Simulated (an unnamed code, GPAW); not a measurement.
## Where the muon stops in CaF2: cost of one run

unnamed code; DFT, PBE, plane-wave PAW, PAW set soft_1, no spin, scalar-relativistic. The cell holds 25 atoms.

File input.yaml:

```yaml
crystal:
  lattice:
    - [5.92909833, 0.0, 0.0]
    - [0.0, 0.0, 6.99178186]
    - [0.0, -7.12723414, 0.0]
  atoms:
    - { symbol: Ca, position: [0.25093032, 0.38814077, 0.125] }
    - { symbol: Ca, position: [0.25093032, 0.38814077, 0.625] }
[... 10 atom lines left out ...]
    - { symbol: F, position: [0.35651074, 0.57351905, 0.375] }
[... 3 atom lines left out ...]
    - { symbol: F, position: [0.02141577, 0.66573719, 0.125] }
    - { symbol: F, position: [0.02141577, 0.66573719, 0.625] }
[... 6 atom lines left out ...]
    - { symbol: H, position: [0.06725, 0.59714, 0.37674] }
total_charge: 1
kpoints:
  mp_grid: { grid: [2, 2, 2] }
scf:
  lower_state_search: "off"
  occupations: { method: fermi_dirac, width: 0.02 }
hamiltonian:
  xc: pbe
  pseudopotentials: { kind: paw, paw: { folder: soft_1 } }
output:
  forces: true
# [... lines on directions and stored grids left out ...]
relax:
  f_tol: 0.03
  max_steps: 35
```

Command:

```bash
$ dft run input.yaml --threads 4 --pin off --max-ram 8192MiB --backend cpu --events-out ev --progress --plain --runs-dir out
```

The cutoff in use is 420 eV. For reference, a run of the same kind (25 atoms, 8 k-points, 122 bands, 5,747 plane waves and two spins; 35 SCF cycles) took 50 s and 1.2 GiB on the same hardware.

Q: Estimate wall time and peak memory on 4 threads of Arm Neoverse V1, shared host.

A cutoff of 420 eV is a sphere of radius 10.5 Å⁻¹, so a cell of 295 Å³ holds about V·G³/6π² = 5,774 plane waves. At two electrons a band, the 192 electrons need 96 bands, and 25 more are carried. The run has 8 k-points, 121 bands and 5,747 plane waves. Taking the work of a cycle as k-points × spins × bands × plane waves, that is 0.5 times the reference, or 25 s at the reference's 35 cycles. The run needed 60 SCF cycles over 9 ionic steps, which makes it about 43 s. One copy of the wavefunctions takes 0.083 GiB at 16 bytes a coefficient, against 0.17 GiB in the reference; grids, projectors and work arrays come on top. Measured: about 44 s, with a peak of 1 GiB. The estimate holds within 25 %.

[Logs are printed without paths, hosts, clocks, repeated set-up lines and the standing remarks that a program may print on its own settings, such as how far it seeks lower states.]

[Hosts, paths, dates, database ids (printed as entryN), source tags and the programs' standing remarks are cut or masked in the printed files.]
